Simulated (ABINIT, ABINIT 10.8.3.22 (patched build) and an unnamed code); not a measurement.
# Excitons of KZnF3 (Pm-3m): kernels and approximations

Aim: the absorption spectrum of KZnF3 (Pm-3m) with electron-hole interaction, and what each part of the kernel does.

Method: LDA and many-body steps on it, plane waves, in ABINIT 10.8.3.22 (patched build) and the unnamed code.

Report form: the programs' logs are mostly left out.

**1. Starting point**

Symmetry: Pm-3m, No. 221, cubic system. Conventional cell: a = 4.050 Å, b = 4.050 Å, c = 4.050 Å, α = 90.00°, β = 90.00°, γ = 90.00°. Nearest to K lie 12 F at 2.86 Å. Nearest to Zn lie 6 F at 2.03 Å. F has 2 Zn at 2.03 Å and 4 K at 2.86 Å nearest. Farther neighbours and most contacts between anions are not listed.

Coordinates:

```cif
data_structure
_symmetry_space_group_name_H-M 'P 1'
_symmetry_Int_Tables_number 1
_cell_length_a 4.0500
_cell_length_b 4.0500
_cell_length_c 4.0500
_cell_angle_alpha 90.000
_cell_angle_beta 90.000
_cell_angle_gamma 90.000
_cell_volume 66.43
loop_
_atom_site_label
_atom_site_type_symbol
_atom_site_fract_x
_atom_site_fract_y
_atom_site_fract_z
_atom_site_occupancy
K1 K 0.00000 0.00000 0.00000 1
Zn2 Zn 0.50000 0.50000 0.50000 1
F3 F 0.50000 0.50000 0.00000 1
F4 F 0.00000 0.50000 0.50000 1
F5 F 0.50000 0.00000 0.50000 1
```

The cell and positions come from the Crystallography Open Database and are kept as given unless a step says otherwise.

**2. Empty states on the mesh, 2×2×2 mesh, 61 bands**

This step: ABINIT 10.8.3.22 (patched build); DFT, LDA, plane waves, norm-conserving pseudopotentials.

The sums over transitions need many empty states on a uniform mesh; this step solves for them.

The input, run.abi:

```
acell 3*1.0 Angstrom
rprim 
  4.050000000000 0.000000000000 0.000000000000
  0.000000000000 4.050000000000 0.000000000000
  0.000000000000 0.000000000000 4.050000000000
ntypat 3
znucl 19 30 9
natom 5
typat 1 2 3 3 3
xred 
  0.000000000000 0.000000000000 0.000000000000
  0.500000000000 0.500000000000 0.500000000000
  0.500000000000 0.500000000000 0.000000000000
  0.000000000000 0.500000000000 0.500000000000
  0.500000000000 0.000000000000 0.500000000000
pp_dirpath "pseudos"
pseudos "K.upf, Zn.upf, F.upf"
ecut 36
ngkpt 2 2 2
nshiftk 1
shiftk 0 0 0
kptopt 1
chksymbreak 0
iscf -2
irdden 1
istwfk *1
nband 61
nbdbuf 4
tolwfr 1e-09
nstep 60
prtvol 0
indata_prefix "in"
outdata_prefix "out"
tmpdata_prefix "tmp"
```

Started as:

```sh
$ abinit run.abi > log
```

On 1 MPI rank of Arm Neoverse V2, shared host.

Numbers from this step:

```
gap                                                           : 3.736 eV
k of the valence top                                          : 0.5, 0.5, 0.5
k of the conduction bottom                                    : 0, 0, 0
least direct gap                                              : 5.433 eV
k points computed                                             : 4
lowest point of the top converged band, above the valence top : 30.83 eV
```

On this mesh the gap is 3.736 eV.

The density comes from a self-consistent run that is not shown.

**3. Screening, 2×2×2 mesh, 57 bands, screening to 98 eV**

The RPA dielectric matrix is built and inverted for each q.

This step: RPA screening on LDA, plane waves, norm-conserving pseudopotentials.

run.abi, as its differences from that of step 2:

```diff
@@ -23,10 +23,11 @@
 chksymbreak 0
-iscf -2
-irdden 1
 istwfk *1
-nband 61
-nbdbuf 4
-tolwfr 1e-09
-nstep 60
-prtvol 0
+occopt 1
+irdwfk 1
+optdriver 3
+nband 57
+ecuteps 3.6
+inclvkb 2
+awtr 1
+symchi 1
 indata_prefix "in"
```

Started as:

```sh
$ abinit run.abi > log
```

This step gave:

```yaml
eps_infinity_with_local_fields_on_this_mesh_along_the_program_s_q_direction: 2.374
the_same_without_local_fields: 2.490
plasma_frequency: 32.22 eV
plane_waves_in_the_screening_matrix: 147
```

Local fields lower ε∞ by 5 %. On a Γ-centred mesh this coarse the value itself is usually too large, while a short band sum pulls it down.

**4. Self-energy, 2×2×2 mesh, 57 bands, screening to 98 eV**

The self-energy is evaluated for the states that the input lists, and the levels follow from it, in one-shot runs by the linearised quasiparticle equation.

This step: G0W0 on LDA, plane waves, norm-conserving pseudopotentials.

run.abi, as its differences from that of step 3:

```diff
@@ -26,8 +26,17 @@
 irdwfk 1
-optdriver 3
+optdriver 4
 nband 57
+gwcalctyp 0
+ecutsigx 36
+symsigma 1
+nkptgw 2
+kptgw 
+  0.5000000000 0.5000000000 0.5000000000
+  0.0000000000 0.0000000000 0.0000000000
+bdgw 
+  24 28
+  23 28
 ecuteps 3.6
-inclvkb 2
-awtr 1
-symchi 1
+irdscr 1
+ppmodel 1
 indata_prefix "in"
```

Started as:

```sh
$ abinit run.abi > log
```

This step gave:

```yaml
g0w0_gap_on_the_points_computed: 8.114 eV
starting_gap_on_the_mesh: 3.736 eV
k_of_the_valence_top: 0.5, 0.5, 0.5
k_of_the_conduction_bottom: 0, 0, 0
least_direct_g0w0_gap_on_the_computed_points: 9.583 eV
```

The gap on the mesh goes from 3.74 eV to 8.11 eV, a correction of +4.38 eV.

The gap opens by 4.378 eV; the next steps shift the empty bands rigidly by 4.378 eV. The least direct G0W0 gap is 9.583 eV, so this shift leaves the direct transitions +0.23 eV off.

**5. Excitons**

Light makes an electron and a hole together. The Bethe-Salpeter equation adds their screened attraction and their exchange, in a window of bands around the gap.

This step: Bethe-Salpeter equation on LDA with a scissors shift, plane waves, norm-conserving pseudopotentials.

run.abi, as its differences from that of step 4:

```diff
@@ -26,17 +26,17 @@
 irdwfk 1
-optdriver 4
-nband 57
-gwcalctyp 0
-ecutsigx 36
-symsigma 1
-nkptgw 2
-kptgw 
-  0.5000000000 0.5000000000 0.5000000000
-  0.0000000000 0.0000000000 0.0000000000
-bdgw 
-  24 28
-  23 28
+optdriver 99
+bs_calctype 1
+mbpt_sciss 4.378 eV
+bs_loband 12
+nband 28
+bs_exchange_term 1
+bs_coulomb_term 11
+bs_coupling 0
+bs_algorithm 1
+bs_freq_mesh 0 16 0.1 eV
+zcut 0.15 eV
 ecuteps 3.6
+ecutwfn 18
+inclvkb 2
 irdscr 1
-ppmodel 1
 indata_prefix "in"
```

Started as:

```sh
$ abinit run.abi > log
```

This step gave:

```yaml
direct_gap_of_the_transition_levels: 9.811 eV
transitions_in_the_window: 336
first_strong_exciton_over_a_fiftieth_of_the_strongest_listed: 7.757 eV
lowest_state: 7.757 eV
binding_of_the_lowest_state_below_the_direct_gap: 2.055 eV
coulomb_term_of_one_mesh_cell: 2.127 eV
```

The binding is 0.97 times the screened Coulomb term of one mesh cell (2.13 eV), so it is not shown settled.

The lowest state lies at 7.757 eV, 2.055 eV under the direct gap.

Lines within 3 meV are set at the lowest of them, and the highest group, which the list may cut short, is left out. Lines of the exciton spectrum (strongest = 100):

| position (eV) | lines merged | oscillator strength, relative |
| --- | --- | --- |
| 7.756 | 3 | 100 |
| 7.982 | 3 | 0.0 |
| 8.813 | 2 | 0.0 |
| 9.150 | 3 | 0.0 |
| 10.094 | 3 | 35 |

The ε₂ has structure finer than the step of the table below, so its rows give means over 0.5 eV, whole bins alone (the curve runs from 0 to 15.9 eV). Peaks (eV: height): BSE 7.80: 6.00, 10.10: 2.63, 10.60: 4.24, 12.00: 2.47, 12.60: 1.86; no electron-hole interaction 9.80: 4.12, 12.80: 3.45, 14.40: 3.24, 15.70: 1.43; Kohn-Sham, no shift 5.40: 3.95, 8.40: 3.63, 10.00: 3.19, 10.50: 2.54, 11.40: 1.43.

Mean over the three Cartesian directions of q; broadening 0.15 eV; transition window only. Limits: finite bands, cutoff and mesh; d shell near the gap, gap tends to lie low; coarse k mesh; exciton not shown settled in the k mesh. ε₂ against photon energy; means over each step:

| photon energy (eV) | BSE | no electron-hole interaction | Kohn-Sham, no shift |
| --- | --- | --- | --- |
| 0.5 | 0.00104 | 4.4e-4 | 0.00200 |
| 1.0 | 0.00212 | 9.0e-4 | 0.00409 |
| 1.5 | 0.00328 | 0.00140 | 0.00657 |
| 2.0 | 0.00462 | 0.00190 | 0.00967 |
| 2.5 | 0.00618 | 0.00246 | 0.0140 |
| 3.0 | 0.00805 | 0.00310 | 0.0204 |
| 3.5 | 0.0105 | 0.00382 | 0.0316 |
| 4.0 | 0.0137 | 0.00466 | 0.0549 |
| 4.5 | 0.0181 | 0.00566 | 0.125 |
| 5.0 | 0.0249 | 0.00692 | 0.640 |
| 5.5 | 0.0361 | 0.00852 | 2.45 |
| 6.0 | 0.0572 | 0.0106 | 0.368 |
| 6.5 | 0.107 | 0.0136 | 0.133 |
| 7.0 | 0.295 | 0.0179 | 0.130 |
| 7.5 | 2.43 | 0.0249 | 0.382 |
| 8.0 | 2.57 | 0.0377 | 1.09 |
| 8.5 | 0.339 | 0.0667 | 2.11 |
| 9.0 | 0.189 | 0.167 | 0.488 |
| 9.5 | 0.309 | 1.21 | 1.60 |
| 10.0 | 1.64 | 1.98 | 2.79 |
| 10.5 | 2.77 | 0.253 | 1.94 |
| 11.0 | 0.860 | 0.124 | 0.774 |
| 11.5 | 0.567 | 0.148 | 1.20 |
| 12.0 | 1.73 | 0.551 | 0.797 |
| 12.5 | 1.45 | 1.56 | 0.399 |
| 13.0 | 1.02 | 1.56 | 0.210 |
| 13.5 | 0.360 | 0.503 | 0.237 |
| 14.0 | 0.560 | 2.16 | 0.341 |
| 14.5 | 0.512 | 2.59 | 0.159 |
| 15.0 | 0.212 | 1.61 | 0.116 |
| 15.5 | 0.129 | 0.908 | 0.156 |

**6. Triplet (no exchange term)**

run.abi, as its differences from that of step 5:

```diff
@@ -29,5 +29,5 @@
 mbpt_sciss 4.378 eV
-bs_loband 12
-nband 28
-bs_exchange_term 1
+bs_loband 18
+nband 27
+bs_exchange_term 0
 bs_coulomb_term 11
@@ -35,3 +35,3 @@
 bs_algorithm 1
-bs_freq_mesh 0 16 0.1 eV
+bs_freq_mesh 0 14 0.1 eV
 zcut 0.15 eV
```

Started as:

```sh
$ abinit run.abi > log
```

The lowest triplet lies at 7.750 eV; without spin-orbit coupling triplets are dark, so no spectrum is read.

**7. Beyond Tamm-Dancoff**

run.abi, as its differences from that of step 6:

```diff
@@ -31,5 +31,5 @@
 nband 27
-bs_exchange_term 0
+bs_exchange_term 1
 bs_coulomb_term 11
-bs_coupling 0
+bs_coupling 1
 bs_algorithm 1
```

Started as:

```sh
$ abinit run.abi > log
```

Numbers from this step:

```yaml
direct_gap_of_the_transition_levels: 9.811 eV
transitions_in_the_window: 128
lowest_state: 7.79 eV
binding_of_the_lowest_state_below_the_direct_gap: 2.021 eV
coulomb_term_of_one_mesh_cell: 2.127 eV
```

The binding is 0.95 times the screened Coulomb term of one mesh cell (2.13 eV), so it is not shown settled.

The lowest state lies at 7.790 eV, 2.021 eV under the direct gap.

**8. RPA with local fields (no direct term)**

run.abi, as its differences from that of step 7:

```diff
@@ -29,9 +29,9 @@
 mbpt_sciss 4.378 eV
-bs_loband 18
-nband 27
+bs_loband 12
+nband 28
 bs_exchange_term 1
-bs_coulomb_term 11
-bs_coupling 1
-bs_algorithm 1
-bs_freq_mesh 0 14 0.1 eV
+bs_coulomb_term 0
+bs_coupling 0
+bs_algorithm 2
+bs_freq_mesh 0 16 0.1 eV
 zcut 0.15 eV
@@ -41,2 +41,4 @@
 irdscr 1
+bs_haydock_niter 300
+bs_haydock_tol -0.02 0
 indata_prefix "in"
```

Started as:

```sh
$ abinit run.abi > log
```

This step gave:

```yaml
direct_gap_of_the_transition_levels: 9.811 eV
transitions_in_the_window: 336
```

**9. Dielectric constant by perturbation theory**

This step: unnamed code; DFT, LDA, linear response to an electric field, plane waves, PAW.

ε∞ sets how strongly the crystal screens. Perturbation theory gives it with local fields and without a sum over empty bands.

The input, input.yaml:

```yaml
crystal:
  lattice:
    - [4.05, 0.0, 0.0]
    - [0.0, 4.05, 0.0]
    - [0.0, 0.0, 4.05]
  atoms:
    - { symbol: K, position: [0.0, 0.0, 0.0] }
    - { symbol: Zn, position: [0.5, 0.5, 0.5] }
    - { symbol: F, position: [0.5, 0.5, 0.0] }
    - { symbol: F, position: [0.0, 0.5, 0.5] }
    - { symbol: F, position: [0.5, 0.0, 0.5] }
kpoints:
  mp_grid: { grid: [6, 6, 6] }
hamiltonian:
  xc: lda
scf:
  occupations: { method: fixed }
dielectric: {}
```

Started as:

```sh
$ dft run input.yaml --threads 1 --pin off --max-ram 1382MiB --backend cpu --events-out ev --progress --plain --runs-dir out
```

The job ended after 21 s (1 thread; peak memory 0.49 GiB).

The field response gives a mean ε∞ of 2.45, which the model screening below takes as its input.

**10. Model screening**

This step: ABINIT 10.8.3.22 (patched build); Bethe-Salpeter equation on LDA with a scissors shift, plane waves, norm-conserving pseudopotentials.

run.abi, as its differences from that of step 8:

```diff
@@ -32,3 +32,3 @@
 bs_exchange_term 1
-bs_coulomb_term 0
+bs_coulomb_term 21
 bs_coupling 0
@@ -40,3 +40,4 @@
 inclvkb 2
-irdscr 1
+mdf_epsinf 2.45
+irdden 1
 bs_haydock_niter 300
```

Started as:

```sh
$ abinit run.abi > log
```

This step gave:

| Property | Result |
| --- | --- |
| direct gap of the transition levels | 9.811 eV |
| transitions in the window | 336 |
| Coulomb term of one mesh cell | 2.065 eV |

**11. Empty states on the mesh, 4×4×4 mesh, 42 bands**

This step: DFT, LDA, plane waves, norm-conserving pseudopotentials.

run.abi, as its differences from that of step 10:

```diff
@@ -18,28 +18,15 @@
 ecut 36
-ngkpt 2 2 2
+ngkpt 4 4 4
 nshiftk 1
-shiftk 0 0 0
-kptopt 1
+shiftk 0.11 0.21 0.31
+kptopt 3
 chksymbreak 0
+iscf -2
+irdden 1
 istwfk *1
-occopt 1
-irdwfk 1
-optdriver 99
-bs_calctype 1
-mbpt_sciss 4.378 eV
-bs_loband 12
-nband 28
-bs_exchange_term 1
-bs_coulomb_term 21
-bs_coupling 0
-bs_algorithm 2
-bs_freq_mesh 0 16 0.1 eV
-zcut 0.15 eV
-ecuteps 3.6
-ecutwfn 18
-inclvkb 2
-mdf_epsinf 2.45
-irdden 1
-bs_haydock_niter 300
-bs_haydock_tol -0.02 0
+nband 42
+nbdbuf 4
+tolwfr 1e-09
+nstep 60
+prtvol 0
 indata_prefix "in"
```

Started as:

```sh
$ abinit run.abi > log
```

This step gave:

| Property | Result |
| --- | --- |
| gap | 3.970 eV |
| k of the valence top | -0.4725, -0.4475, 0.0775 |
| k of the conduction bottom | 0.0275, 0.0525, 0.0775 |
| least direct gap | 5.583 eV |
| k points computed | 64 |
| lowest point of the top converged band, above the valence top | 14.47 eV |

On this mesh the gap is 3.970 eV.

**12. Denser, shifted k mesh (4×4×4)**

This step: Bethe-Salpeter equation on LDA with a scissors shift, plane waves, norm-conserving pseudopotentials.

run.abi, as its differences from that of step 11:

```diff
@@ -23,10 +23,23 @@
 chksymbreak 0
-iscf -2
+istwfk *1
+occopt 1
+irdwfk 1
+optdriver 99
+bs_calctype 1
+mbpt_sciss 4.378 eV
+bs_loband 12
+nband 28
+bs_exchange_term 1
+bs_coulomb_term 21
+bs_coupling 0
+bs_algorithm 2
+bs_freq_mesh 0 16 0.1 eV
+zcut 0.15 eV
+ecuteps 3
+ecutwfn 18
+inclvkb 2
+mdf_epsinf 2.45
 irdden 1
-istwfk *1
-nband 42
-nbdbuf 4
-tolwfr 1e-09
-nstep 60
-prtvol 0
+bs_haydock_niter 300
+bs_haydock_tol -0.02 0
 indata_prefix "in"
```

Started as:

```sh
$ abinit run.abi > log
```

Numbers from this step:

| Quantity | Value |
| --- | --- |
| direct gap of the transition levels | 9.961 eV |
| transitions in the window | 2688 |
| Coulomb term of one mesh cell | 1.032 eV |

The ε₂ has structure finer than the step of the table below, so its rows give means over 0.5 eV, whole bins alone (the curve runs from 0 to 15.9 eV). Peaks (eV: height): BSE 8.70: 5.56, 12.90: 1.19; no electron-hole interaction 11.40: 1.55, 12.10: 1.68, 12.90: 1.44, 15.00: 1.68; Kohn-Sham, no shift 7.00: 1.55, 7.80: 1.68, 8.50: 1.44, 10.60: 1.67.

Mean over the three Cartesian directions of q; broadening 0.15 eV; transition window only. Limits: finite bands, cutoff and mesh; d shell near the gap, gap tends to lie low; coarse k mesh; exciton not shown settled in the k mesh. The ε₂ by photon energy; means over each step:

| photon energy (eV) | BSE | no electron-hole interaction | Kohn-Sham, no shift |
| --- | --- | --- | --- |
| 0.5 | 8.0e-4 | 3.8e-4 | 0.00144 |
| 1.0 | 0.00164 | 7.6e-4 | 0.00300 |
| 1.5 | 0.00254 | 0.00118 | 0.00469 |
| 2.0 | 0.00352 | 0.00160 | 0.00670 |
| 2.5 | 0.00467 | 0.00210 | 0.00923 |
| 3.0 | 0.00600 | 0.00260 | 0.0126 |
| 3.5 | 0.00759 | 0.00314 | 0.0173 |
| 4.0 | 0.00958 | 0.00380 | 0.0249 |
| 4.5 | 0.0122 | 0.00457 | 0.0392 |
| 5.0 | 0.0157 | 0.00550 | 0.0805 |
| 5.5 | 0.0208 | 0.00659 | 0.355 |
| 6.0 | 0.0284 | 0.00800 | 0.646 |
| 6.5 | 0.0412 | 0.00979 | 1.05 |
| 7.0 | 0.0652 | 0.0122 | 1.47 |
| 7.5 | 0.122 | 0.0156 | 1.42 |
| 8.0 | 0.341 | 0.0206 | 1.34 |
| 8.5 | 2.68 | 0.0291 | 1.29 |
| 9.0 | 2.31 | 0.0464 | 0.989 |
| 9.5 | 1.82 | 0.110 | 1.09 |
| 10.0 | 1.61 | 0.432 | 1.06 |
| 10.5 | 1.06 | 0.761 | 1.49 |
| 11.0 | 0.840 | 1.17 | 1.54 |
| 11.5 | 0.668 | 1.45 | 1.09 |
| 12.0 | 0.522 | 1.50 | 0.502 |
| 12.5 | 0.784 | 1.23 | 0.360 |
| 13.0 | 1.04 | 1.28 | 0.424 |
| 13.5 | 0.951 | 0.968 | 0.417 |
| 14.0 | 0.556 | 1.09 | 0.309 |
| 14.5 | 0.437 | 1.13 | 0.177 |
| 15.0 | 0.313 | 1.57 | 0.111 |
| 15.5 | 0.289 | 1.48 | 0.0644 |

[end of part 1 of 2]

[Paths, hosts, dates, memory and timing lines, banners, echoed tables and standing remarks are left out of the program output.]

[Logs are printed without paths, hosts, clocks, repeated set-up lines and the standing remarks that a program may print on its own settings, such as how far it seeks lower states.]

[Runs of the session that timed out or met a known fault of the program may be left out.]

[Hosts, paths, dates, database ids (printed as entryN), source tags and the programs' standing remarks are cut or masked in the printed files.]

[G0W0 gaps are taken among the corrected bands and points alone; a level outside them can change the order at an edge.]

[Where the unnamed code stands beside ABINIT at settings called matched, ABINIT's density can come from a denser mesh and the files from another edition; pairs whose starting gaps differed by over 0.03 eV were left out, so agreement reads better than it is.]
